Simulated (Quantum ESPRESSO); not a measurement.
Computed results, one entry a study.

```cif
data_srcoo3
_symmetry_space_group_name_H-M 'Pm-3m'
_symmetry_Int_Tables_number 221
_cell_length_a 3.8289
_cell_length_b 3.8289
_cell_length_c 3.8289
_cell_angle_alpha 90.000
_cell_angle_beta 90.000
_cell_angle_gamma 90.000
_cell_volume 56.13
loop_
_atom_site_label
_atom_site_type_symbol
_atom_site_symmetry_multiplicity
_atom_site_Wyckoff_symbol
_atom_site_fract_x
_atom_site_fract_y
_atom_site_fract_z
_atom_site_occupancy
Sr1 Sr 1 a 0.00000 0.00000 0.00000 1
Co1 Co 1 b 0.50000 0.50000 0.50000 1
O1 O 3 c 0.50000 0.50000 0.00000 1
_calc_subject 'Fixed-spin-moment curve of SrCoO3'
_calc_method 'PBE with U = 3.5 eV on Co d (ortho-atomic projectors); plane waves with GBRV 1.5 PBE potentials, no spin-orbit coupling (and 1 further level or step)'
_calc_program 'Quantum ESPRESSO 7.5'
_calc_settings_of_one_run 'GBRV 1.5 PBE, cutoff 544.23 eV, 6×6×6 k-mesh, 33 bands, fermi-dirac occupations, smearing width 0.136 eV, collinear spin, SCF threshold 1.00e-8, Hubbard form dudarev, Hubbard projectors ortho-atomic, starting moments 0 3 0 0 0 μB'
_calc_cost '13 runs, 2.8 min in all on 2 MPI ranks of AMD EPYC 9R45, shared host (the runs of this entry)'
_calc_notes 'The run is spin-polarised, with a total moment of 3.08 μB a cell (absolute 3.21). The cell holds one seeded atom, so opposed orders, which may lie lower, cannot form in it. The smearing term is large for its width, so states at the Fermi level are partly filled: at this level the cell is a metal or has a gap of a few widths at most. Degenerate orbitals of a corrected shell are partly filled. Whether a state of lower symmetry lies under this one was not tested; under a U it often does.'
_calc_moment_of_the_free_run '3.08 μB a cell'
_calc_energy_at_zero_total_moment '249 meV a cell over the lowest'
_calc_delta_e_delta_m2_from_the_lowest_point_to_3p33_and_to_2p91_mu_b '188 and 175 meV/μB²'
```

[Logs and program files are shortened in this print: banners, set-up blocks, solver, clock and traceback lines can be left out without a mark of their own.]

[Logs are printed without paths, hosts, clocks, repeated set-up lines and the standing remarks that a program may print on its own settings, such as how far it seeks lower states.]

[Hosts, paths, dates, database ids (printed as entryN), source tags and the programs' standing remarks are cut or masked in the printed files.]

[Where a cell is said to come from a database of computed structures, the database is the Materials Project.]
